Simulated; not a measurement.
# Bilayer ScCl: surface electronic structure

How far below the vacuum do the levels of bilayer ScCl lie, and where along the normal do they sit?

Method: DFT, PBEsol, plane-wave PAW, default files, scalar-relativistic.

## Step 1: The structure

The cell holds 8 atoms: 4 Cl and 4 Sc. Cell: a = 3.473 Å, b = 3.473 Å, c = 29.705 Å, α = 90.0°, β = 90.0°, γ = 120.0°. It derives from ScCl. How the cell was made: sheets cut from a layered crystal; 2 sheets. Regions: L1, 1 atom (1 Cl); L2, 1 atom (1 Sc); L3, 1 atom (1 Sc); mid, 2 atoms (2 Cl); rest, 3 atoms (2 Sc and 1 Cl). Vacuum lies along c.

## Step 2: Relaxing the atoms

The cut or typed positions aren't at rest, and spectra shift with geometry, so the relaxation comes first. A dispersion term is on, which sets the spacing of the sheets.

Input file input.yaml:

```yaml
crystal:
  lattice:
    - [3.473, 0.0, 0.0]
    - [-1.7365, 3.007706227, 0.0]
    - [0.0, 0.0, 29.7047453333]
  atoms:
    - { symbol: Cl, position: [0.0, 0.0, 0.747515088] }
    - { symbol: Sc, position: [0.666666667, 0.333333333, 0.692155393] }
    - { symbol: Sc, position: [0.333333333, 0.666666667, 0.607572251] }
    - { symbol: Cl, position: [0.0, 0.0, 0.552212556] }
    - { symbol: Cl, position: [0.333333333, 0.666666667, 0.447787444] }
    - { symbol: Sc, position: [0.0, 0.0, 0.392427749] }
    - { symbol: Sc, position: [0.666666667, 0.333333333, 0.307844607] }
    - { symbol: Cl, position: [0.333333333, 0.666666667, 0.252484912] }
kpoints:
  mp_grid: { grid: [6, 6, 1] }
scf:
  occupations: { method: fermi_dirac, width: 0.02 }
  n_extra_bands: 8
hamiltonian:
  xc: pbesol
  pseudopotentials: { kind: paw }
  dispersion: d3bj
output:
  forces: true
  write_potential: true
  volumetric_format: []
relax:
  f_tol: 0.03
  max_steps: 45
```

Launch:

```bash
> dft run input.yaml --threads 4 --pin off --max-ram 12288MiB --backend cpu --events-out ev --progress --plain --runs-dir out
```

Numbers of over 12 decimals in the logs are rounded to 6 here.

What it wrote:

```text
scf.n_extra_bands = 8 over 36 filled bands (N_el = 72.0): the run solves 44 bands
Engine: dft, aarch64-unknown-linux-gnu
Pseudopotentials: kind: paw
Pseudopotential: Cl, paw, valence charge 7, recommended cutoff 420 eV (normal), Cl.paw
Pseudopotential: Sc, paw, valence charge 11, recommended cutoff 420 eV (normal), Sc.paw
Functional definition: PBEsol
  exchange = pbesol_x
  correlation = pbesol_c
Crystal: 8 atoms, lattice volume = 310.289 Å³
Basis set: ecut = 420 eV, 6045 PW (Γ), exchange–correlation on 48×48×400 points (8 copies of the dense FFT grid, shifted against one another)
Bands: 44, of which v1, the nominal top of the filled ones, is band 36 counted from 1 (35 counted from 0)
Symmetry: 12 space group operations
Space group: P-3m1 (ITA 164), of the structure as read, at distance tolerance 6.8e-5 Å
k-points: 7 of 36
Non-local potential: Cl, projectors of the file, l = 0: 2, l = 1: 2, l = 2: 2
Non-local potential: Sc, projectors of the file, l = 0: 3, l = 1: 2, l = 2: 3, l = 3: 1
PAW form: soft (Blöchl's): semilocal exchange-correlation on the pseudo side does not see the compensation charge
PAW frozen core: Cl, regenerated for the run's functional, and the local potential with it (the file was generated under x = pbe(κ = 0.804, μ = 0.219515), c = pbe(β = 0.066725))
PAW frozen core: Sc, regenerated for the run's functional, and the local potential with it (the file was generated under x = pbe(κ = 0.804, μ = 0.219515), c = pbe(β = 0.066725))
PAW one-centre angular grid: Cl, 110 points (default); XC on 64 Gauss nodes
PAW one-centre angular grid: Sc, 590 points (default); XC on 64 Gauss nodes
Initial density: superposition of atomic densities (neutral atoms: chi_scale 0, normalization atom), corrected by the library's trained network
Initial wavefunctions: pseudopotential atomic-orbital guess
Functional: x = pbesol(κ = 0.804, μ = 0.123457), c = pbesol(β = 0.046)
SCF iter   1: F=—  HF=-12701.981452 eV  |F-HF|=—  |Δ(HF+E_count)|=         —  Δρ=3.80e-3  dr2=1.12e-1  ethr=1.77e-3  ⟨swp⟩=6.6  Hψ=1246  notcnv=0  defer=1
preconditioner: auto → LDOS  [metal: Δε(μ)=0.007 eV  Ē_g=7.796 eV  σ=0.020 eV  W_gap=0.09  n_scr=50 (ndim 8)  ℏωp=13.3 eV  f_vac=0.410  D(μ)=35.38/eV (n_scr^D=528)  β→1.0]
SCF iter   2: F=—  HF=-12701.969911 eV  |F-HF|=—  |Δ(HF+E_count)|=   1.15e-2  Δρ=1.96e-3  dr2=1.46e-2  ethr=1.56e-4  ⟨swp⟩=2.3  Hψ=535  notcnv=0  defer=12
SCF iter   3: F=—  HF=-12701.971135 eV  |F-HF|=—  |Δ(HF+E_count)|=   1.22e-3  Δρ=1.46e-3  dr2=4.61e-2  ethr=2.03e-5  ⟨swp⟩=2.3  Hψ=504  notcnv=0  defer=12
SCF iter   4: F=—  HF=-12701.970666 eV  |F-HF|=—  |Δ(HF+E_count)|=   4.68e-4  Δρ=9.41e-4  dr2=1.88e-2  ethr=2.03e-5  ⟨swp⟩=1.0  Hψ=298  notcnv=0  defer=12
SCF iter   5: F=—  HF=-12701.970442 eV  |F-HF|=—  |Δ(HF+E_count)|=   2.24e-4  Δρ=7.07e-4  dr2=1.20e-2  ethr=2.03e-5  ⟨swp⟩=1.0  Hψ=296  notcnv=0  defer=12
SCF iter   6: F=—  HF=-12701.970275 eV  |F-HF|=—  |Δ(HF+E_count)|=   1.67e-4  Δρ=4.67e-4  dr2=5.19e-3  ethr=1.67e-5  ⟨swp⟩=1.0  Hψ=298  notcnv=0  defer=12
SCF iter   7: F=—  HF=-12701.970197 eV  |F-HF|=—  |Δ(HF+E_count)|=   7.82e-5  Δρ=2.62e-4  dr2=1.40e-3  ethr=7.21e-6  ⟨swp⟩=1.0  Hψ=296  notcnv=0  defer=12
SCF iter   8: F=—  HF=-12701.970242 eV  |F-HF|=—  |Δ(HF+E_count)|=   4.57e-5  Δρ=1.04e-4  dr2=1.10e-4  ethr=1.95e-6  ⟨swp⟩=1.0  Hψ=296  notcnv=0  defer=12
SCF iter   9: F=—  HF=-12701.970242 eV  |F-HF|=—  |Δ(HF+E_count)|=   6.21e-7  Δρ=5.46e-5  dr2=4.59e-5  ethr=1.53e-7  ⟨swp⟩=2.0  Hψ=358  notcnv=0  defer=12
SCF iter  10: F=-12701.970249 eV  HF=-12701.970250 eV  |F-HF|=8.58e-7  |Δ(HF+E_count)|=   8.45e-6  Δρ=2.35e-5  dr2=5.61e-6  ethr=3.12e-8  ⟨swp⟩=11.7  Hψ=2379  notcnv=0
SCF 1 converged in 10 iterations: F = -12701.970249 eV  dr2 = 5.61e-6
  greatest PAW one-centre occupation: 0.998 electrons in one spin orbital (limit 2), on the Sc atom at site 6 (counted from 0), in its partial waves of l = 0
relax step   1: F+E_penalty+E_count = -12701.97024939 eV  Δ(F+E_penalty+E_count) = +0.000e0 eV  max|allowed force component| = 4.478e-1 eV/Å  Δτ_max = 0.0000 Å  (10 SCF iters, dr2 threshold 2.25e-5 eV, accepted)
Initial density: handed on by an earlier stage of this run
Initial wavefunctions: those handed on with the density
iter 1 solved again at ethr=1.34e-3 eV; its pass at ethr=3.10e-3 eV (dr2=9.68e-1 eV) is discarded
SCF iter   1: F=—  HF=-12702.105731 eV  |F-HF|=—  |Δ(HF+E_count)|=         —  Δρ=7.14e-3  dr2=9.81e-1  ethr=1.34e-3  ⟨swp⟩=1.0  Hψ=1125  notcnv=0
preconditioner: auto → LDOS  [metal: Δε(μ)=0.008 eV  Ē_g=7.923 eV  σ=0.020 eV  W_gap=0.10  n_scr=50 (ndim 8)  ℏωp=13.3 eV  f_vac=0.423  D(μ)=29.22/eV (n_scr^D=350)  β→1.0]
SCF iter   2: F=—  HF=-12702.059566 eV  |F-HF|=—  |Δ(HF+E_count)|=   4.62e-2  Δρ=4.97e-3  dr2=1.38e-1  ethr=1.34e-3  ⟨swp⟩=2.1  Hψ=391  notcnv=0
SCF iter   3: F=—  HF=-12702.054152 eV  |F-HF|=—  |Δ(HF+E_count)|=   5.41e-3  Δρ=3.81e-3  dr2=3.33e-1  ethr=1.92e-4  ⟨swp⟩=2.0  Hψ=507  notcnv=0  defer=14  recentre
SCF iter   4: F=—  HF=-12702.042010 eV  |F-HF|=—  |Δ(HF+E_count)|=   1.21e-2  Δρ=1.71e-3  dr2=4.04e-2  ethr=1.92e-4  ⟨swp⟩=2.0  Hψ=357  notcnv=0  defer=14
SCF iter   5: F=—  HF=-12702.041184 eV  |F-HF|=—  |Δ(HF+E_count)|=   8.26e-4  Δρ=1.09e-3  dr2=2.52e-2  ethr=5.61e-5  ⟨swp⟩=2.0  Hψ=341  notcnv=0  defer=14
SCF iter   6: F=—  HF=-12702.040803 eV  |F-HF|=—  |Δ(HF+E_count)|=   3.81e-4  Δρ=4.88e-4  dr2=2.16e-3  ethr=3.50e-5  ⟨swp⟩=1.6  Hψ=314  notcnv=0  defer=12
SCF iter   7: F=—  HF=-12702.040890 eV  |F-HF|=—  |Δ(HF+E_count)|=   8.76e-5  Δρ=3.08e-4  dr2=1.43e-3  ethr=3.00e-6  ⟨swp⟩=1.9  Hψ=339  notcnv=0  defer=12
SCF iter   8: F=—  HF=-12702.040937 eV  |F-HF|=—  |Δ(HF+E_count)|=   4.67e-5  Δρ=1.01e-4  dr2=1.04e-4  ethr=1.99e-6  ⟨swp⟩=1.3  Hψ=298  notcnv=0  defer=12
SCF iter   9: F=—  HF=-12702.040948 eV  |F-HF|=—  |Δ(HF+E_count)|=   1.13e-5  Δρ=4.60e-5  dr2=1.29e-5  ethr=1.45e-7  ⟨swp⟩=2.0  Hψ=388  notcnv=0  defer=12
SCF iter  10: F=-12702.040955 eV  HF=-12702.040953 eV  |F-HF|=2.19e-6  |Δ(HF+E_count)|=   4.84e-6  Δρ=2.35e-5  dr2=2.61e-6  ethr=1.74e-8  ⟨swp⟩=11.4  Hψ=2455  notcnv=0
SCF 2 converged in 10 iterations: F = -12702.040955 eV  dr2 = 2.61e-6
relax step   2: F+E_penalty+E_count = -12702.04095540 eV  Δ(F+E_penalty+E_count) = -7.071e-2 eV  max|allowed force component| = 1.890e-1 eV/Å  Δτ_max = 0.1922 Å  (10 SCF iters, dr2 threshold 1.25e-5 eV, accepted)
iter 1 solved again at ethr=2.45e-3 eV; its pass at ethr=3.10e-3 eV (dr2=1.77e0 eV) is discarded
SCF iter   1: F=—  HF=-12702.074173 eV  |F-HF|=—  |Δ(HF+E_count)|=         —  Δρ=8.14e-3  dr2=1.80e0  ethr=2.45e-3  ⟨swp⟩=1.0  Hψ=1191  notcnv=0  defer=2
preconditioner: auto → LDOS  [metal: Δε(μ)=0.034 eV  Ē_g=8.256 eV  σ=0.020 eV  W_gap=0.37  n_scr=50 (ndim 8)  ℏωp=13.3 eV  f_vac=0.426  D(μ)=24.05/eV (n_scr^D=262)  β→1.0]
SCF iter   2: F=—  HF=-12702.031191 eV  |F-HF|=—  |Δ(HF+E_count)|=   4.30e-2  Δρ=4.72e-3  dr2=1.72e-1  ethr=2.45e-3  ⟨swp⟩=1.0  Hψ=296  notcnv=0  defer=2
SCF iter   3: F=—  HF=-12702.033849 eV  |F-HF|=—  |Δ(HF+E_count)|=   2.66e-3  Δρ=3.54e-3  dr2=3.10e-1  ethr=2.38e-4  ⟨swp⟩=2.0  Hψ=472  notcnv=0  defer=10
SCF iter   4: F=—  HF=-12702.025185 eV  |F-HF|=—  |Δ(HF+E_count)|=   8.66e-3  Δρ=1.02e-3  dr2=4.52e-3  ethr=2.38e-4  ⟨swp⟩=2.0  Hψ=328  notcnv=0  defer=10
SCF iter   5: F=—  HF=-12702.024958 eV  |F-HF|=—  |Δ(HF+E_count)|=   2.27e-4  Δρ=7.45e-4  dr2=5.56e-3  ethr=6.28e-6  ⟨swp⟩=2.1  Hψ=537  notcnv=0  defer=10
SCF iter   6: F=—  HF=-12702.024763 eV  |F-HF|=—  |Δ(HF+E_count)|=   1.94e-4  Δρ=3.27e-4  dr2=3.57e-4  ethr=6.28e-6  ⟨swp⟩=2.1  Hψ=509  notcnv=0  defer=10
SCF iter   7: F=—  HF=-12702.024696 eV  |F-HF|=—  |Δ(HF+E_count)|=   6.72e-5  Δρ=1.21e-4  dr2=4.97e-5  ethr=4.96e-7  ⟨swp⟩=2.1  Hψ=528  notcnv=0  defer=10
SCF iter   8: F=—  HF=-12702.024700 eV  |F-HF|=—  |Δ(HF+E_count)|=   3.68e-6  Δρ=4.17e-5  dr2=7.22e-6  ethr=6.90e-8  ⟨swp⟩=2.0  Hψ=513  notcnv=0  defer=10
SCF iter   9: F=—  HF=-12702.024703 eV  |F-HF|=—  |Δ(HF+E_count)|=   3.09e-6  Δρ=2.19e-5  dr2=2.25e-6  ethr=3.10e-9  ⟨swp⟩=11.6  Hψ=2424  notcnv=0
SCF iter  10: F=-12702.024704 eV  HF=-12702.024704 eV  |F-HF|=3.90e-8  |Δ(HF+E_count)|=   1.33e-6  Δρ=1.04e-5  dr2=8.97e-7  ethr=3.10e-9  ⟨swp⟩=10.9  Hψ=2232  notcnv=0
SCF 3 converged in 10 iterations: F = -12702.024704 eV  dr2 = 8.97e-7
relax step   3: F+E_penalty+E_count = -12702.02470405 eV  Δ(F+E_penalty+E_count) = +1.625e-2 eV  max|allowed force component| = 5.147e-1 eV/Å  Δτ_max = 0.1907 Å  (10 SCF iters, dr2 threshold 2.23e-6 eV, rejected (line search))
[...]
relax step   4: F+E_penalty+E_count = -12702.06272433 eV  Δ(F+E_penalty+E_count) = -2.177e-2 eV  max|allowed force component| = 5.055e-2 eV/Å  Δτ_max = 0.0915 Å  (11 SCF iters, accepted)
SCF iter   1: F=—  HF=-12702.070212 eV  |F-HF|=—  |Δ(HF+E_count)|=         —  Δρ=2.79e-3  dr2=2.08e-1  ethr=1.65e-3  ⟨swp⟩=3.1  Hψ=565  notcnv=0  defer=12
preconditioner: auto → LDOS  [metal: Δε(μ)=0.016 eV  Ē_g=8.105 eV  σ=0.020 eV  W_gap=0.19  n_scr=50 (ndim 8)  ℏωp=13.3 eV  f_vac=0.427  D(μ)=28.25/eV (n_scr^D=338)  β→1.0]
SCF iter   2: F=—  HF=-12702.067182 eV  |F-HF|=—  |Δ(HF+E_count)|=   3.03e-3  Δρ=1.96e-3  dr2=4.11e-2  ethr=2.88e-4  ⟨swp⟩=1.3  Hψ=366  notcnv=0  defer=12
SCF iter   3: F=—  HF=-12702.067706 eV  |F-HF|=—  |Δ(HF+E_count)|=   5.24e-4  Δρ=1.60e-3  dr2=6.70e-2  ethr=5.70e-5  ⟨swp⟩=2.0  Hψ=351  notcnv=0  defer=12
SCF iter   4: F=—  HF=-12702.065938 eV  |F-HF|=—  |Δ(HF+E_count)|=   1.77e-3  Δρ=6.11e-4  dr2=2.00e-3  ethr=5.70e-5  ⟨swp⟩=1.0  Hψ=296  notcnv=0  defer=12
SCF iter   5: F=—  HF=-12702.065960 eV  |F-HF|=—  |Δ(HF+E_count)|=   2.19e-5  Δρ=4.44e-4  dr2=2.87e-3  ethr=2.78e-6  ⟨swp⟩=2.0  Hψ=368  notcnv=0  defer=12
SCF iter   6: F=—  HF=-12702.065904 eV  |F-HF|=—  |Δ(HF+E_count)|=   5.60e-5  Δρ=1.79e-4  dr2=9.13e-5  ethr=2.78e-6  ⟨swp⟩=1.1  Hψ=298  notcnv=0  defer=12
SCF iter   7: F=—  HF=-12702.065841 eV  |F-HF|=—  |Δ(HF+E_count)|=   6.25e-5  Δρ=7.72e-5  dr2=1.55e-5  ethr=1.27e-7  ⟨swp⟩=2.0  Hψ=532  notcnv=0  defer=12
SCF iter   8: F=—  HF=-12702.065849 eV  |F-HF|=—  |Δ(HF+E_count)|=   7.71e-6  Δρ=2.40e-5  dr2=2.28e-6  ethr=2.15e-8  ⟨swp⟩=2.0  Hψ=518  notcnv=0  defer=12
SCF iter   9: F=—  HF=-12702.065851 eV  |F-HF|=—  |Δ(HF+E_count)|=   1.79e-6  Δρ=1.06e-5  dr2=4.36e-7  ethr=3.17e-9  ⟨swp⟩=2.0  Hψ=514  notcnv=0  defer=12
SCF iter  10: F=—  HF=-12702.065851 eV  |F-HF|=—  |Δ(HF+E_count)|=   6.70e-7  Δρ=5.47e-6  dr2=1.96e-7  ethr=1.39e-10  ⟨swp⟩=10.3  Hψ=2195  notcnv=0
SCF iter  11: F=-12702.065852 eV  HF=-12702.065852 eV  |F-HF|=1.18e-7  |Δ(HF+E_count)|=   3.13e-7  Δρ=2.71e-6  dr2=2.72e-8  ethr=1.39e-10  ⟨swp⟩=9.7  Hψ=2005  notcnv=0
SCF 5 converged in 11 iterations: F = -12702.065852 eV  dr2 = 2.72e-8
relax step   5: F+E_penalty+E_count = -12702.06585175 eV  Δ(F+E_penalty+E_count) = -3.127e-3 eV  max|allowed force component| = 7.292e-3 eV/Å  Δτ_max = 0.0443 Å  (11 SCF iters, accepted)
NSCF: frozen V_eff on 7 k-points
the band table was solved once a step of the walk had ended and its energy, with any forces and stress, was formed, with the checks that follow a solve (1711 applications of the Hamiltonian). They found nothing against the state; the energy, forces and stress were not computed again (output.eigenvalues in the input reference)
WARN: The output density's exchange-correlation potential varies sharply where the density is thin. Do not read a vacuum level from v_tot or v_xc, or from such a field of the output density. On a cell that repeats whose density bears no net charge and no dipole along the vacuum's axis use v_es (v_loc + v_h of the components); under efield.dipole_correction with no amplitude use v_es + v_field, which holds any externa [...]
SCF converged after 11 iterations
Free energy (F): -12702.065852 eV
Harris-Foulkes:  -12702.065852 eV  (|F-HF|=1.18e-7)
Internal energy: -12702.031622 eV  (E = F + TS)
E sigma→0 (E₀):  -12702.048737 eV
Entropy (-TS):   -0.034229 eV (-4.279 meV/atom)
Fermi energy:    2.688245 eV
--- Per-component energies (eV) ---
  E_band       = -1138.517625
  E_kinetic    = 1691.000560
  E_local      = -49566.977865  (includes V_loc(G=0)·N_el)
  E_nonlocal   = 449.392098
  E_hartree    = 23870.824411
  E_xc         = -839.063845
  E_vxc        = -1002.146397  (∫ρ·V_xc dr)
  E_paw        = -6294.495852  (= ΣΔE_a)
  E_vpaw       = -451.450410  (= ΣTr[D̂ρ^β])
  E_aug_tail   = 0.000417  (compensation charges beyond the density's cutoff)
  E_ewald      = 17988.393250
  E_disp       = -1.934625  (pairwise vdW)
  E_core_change = 0.829829  (= ΣΔE_core)
  E_smearing   = -0.034229  (= −TS)
  E_closure    = 0.000000  (closes the sum)
  Σ components = -12702.065852   (vs F -12702.065852, Δ=0.00e0)
--- Forces (eV/Å), atoms counted from 1 ---
  atom   1  Cl     0.00000000    -0.00000000    -0.00258143
  atom   2  Sc     0.00000000     0.00000000    -0.00485506
  atom   3  Sc     0.00000000     0.00000000    -0.00729190
  atom   4  Cl     0.00000000     0.00000000    -0.00295087
  atom   5  Cl     0.00000000    -0.00000000     0.00295087
  atom   6  Sc    -0.00000000    -0.00000000     0.00729190
  atom   7  Sc     0.00000000    -0.00000000     0.00485506
  atom   8  Cl    -0.00000000     0.00000000     0.00258143
  max |Σ_I F_I| component: 9.25e-18 eV/Å
--- Band table (eV; the first three rows and the last of 7) ---
  k-point 0: bands = [... 32 lower, 0.7387, 0.9947, 2.8230, 3.0028, 4.1159, 4.1159, 4.1339, 4.1339, ... 4 higher]
  k-point 1: bands = [... 32 lower, 1.0744, 1.1738, 2.8214, 2.8244, 3.6019, 3.6240, 4.2062, 4.2157, ... 4 higher]
  k-point 2: bands = [... 32 lower, 1.5620, 1.6046, 2.5890, 2.6625, 2.9227, 2.9620, 3.8828, 3.9495, ... 4 higher]
  k-point 6: bands = [... 32 lower, 2.3516, 2.3516, 2.6198, 2.6219, 2.6309, 2.6309, 4.8385, 4.9365, ... 4 higher]
--- Relaxed structure (5 steps of the walk, 4 accepted, 0 SCFs on fresh bases) ---
  F+E_penalty+E_count = -12702.06585175 eV   max|allowed force component| = 7.292e-3 eV/Å
  atoms:
    - { symbol: Cl, position: [-4.5102810375396997e-17, -1.3010426076288411e-17, 0.738102] }
    - { symbol: Sc, position: [0.666667, 0.333333, 0.685147] }
    - { symbol: Sc, position: [0.333333, 0.666667, 0.600866] }
    - { symbol: Cl, position: [-4.5102810375396984e-17, -1.3010426076288392e-17, 0.548355] }
    - { symbol: Cl, position: [0.333333, 0.666667, 0.451645] }
    - { symbol: Sc, position: [-4.5102810375396997e-17, -1.3010426076288413e-17, 0.399134] }
    - { symbol: Sc, position: [0.666667, 0.333333, 0.314853] }
    - { symbol: Cl, position: [0.333333, 0.666667, 0.261898] }
```

Run time: 11 s. Hardware: 4 threads of Arm Neoverse V1, shared host; peak memory 0.73 GiB.

Step by step:

```tsv
step	energy less that of the first step (eV)	largest force component (eV/Å)
1	0.0000	0.4478
2	-0.0707	0.1890
3	-0.0545	0.5147
4	-0.0925	0.0506
5	-0.0956	0.0073
```

Relaxation step 3 was tried and not accepted.

The run keeps the 12 symmetry operations that it works with, so distortions that break them were not tested.

The atoms that moved most (Å):

```tsv
atom	dx	dy	dz	length
Cl8	0.000	0.000	0.280	0.280
Cl1	0.000	0.000	-0.280	0.280
Sc7	0.000	0.000	0.208	0.208
Sc2	0.000	0.000	-0.208	0.208
Sc3	0.000	0.000	-0.199	0.199
Sc6	0.000	0.000	0.199	0.199
Cl4	0.000	0.000	-0.115	0.115
Cl5	0.000	0.000	0.115	0.115
```

Numbers from this step:

```yaml
free_energy: -12702.0659 eV
energy_at_zero_smearing: -12702.0487 eV
smearing_term_ts: 0.03423 eV
fermi_energy: 2.688 eV
symmetry_operations: 12
work_function_upper_face: 4.443 eV
work_function_lower_face: 4.443 eV
```

The relaxation ends 12 meV an atom lower, with a largest force component of 0.0073 eV/Å.

[end of part 1 of 3]

[Logs are printed without paths, hosts, clocks, repeated set-up lines and the standing remarks that a program may print on its own settings, such as how far it seeks lower states.]

[Hosts, paths, dates, database ids (printed as entryN), source tags and the programs' standing remarks are cut or masked in the printed files.]

[Maps of the electrostatic potential energy from the program leave out the sawtooth potential of an applied field or a dipole correction, so their vacuum need not be flat; work functions include it.]
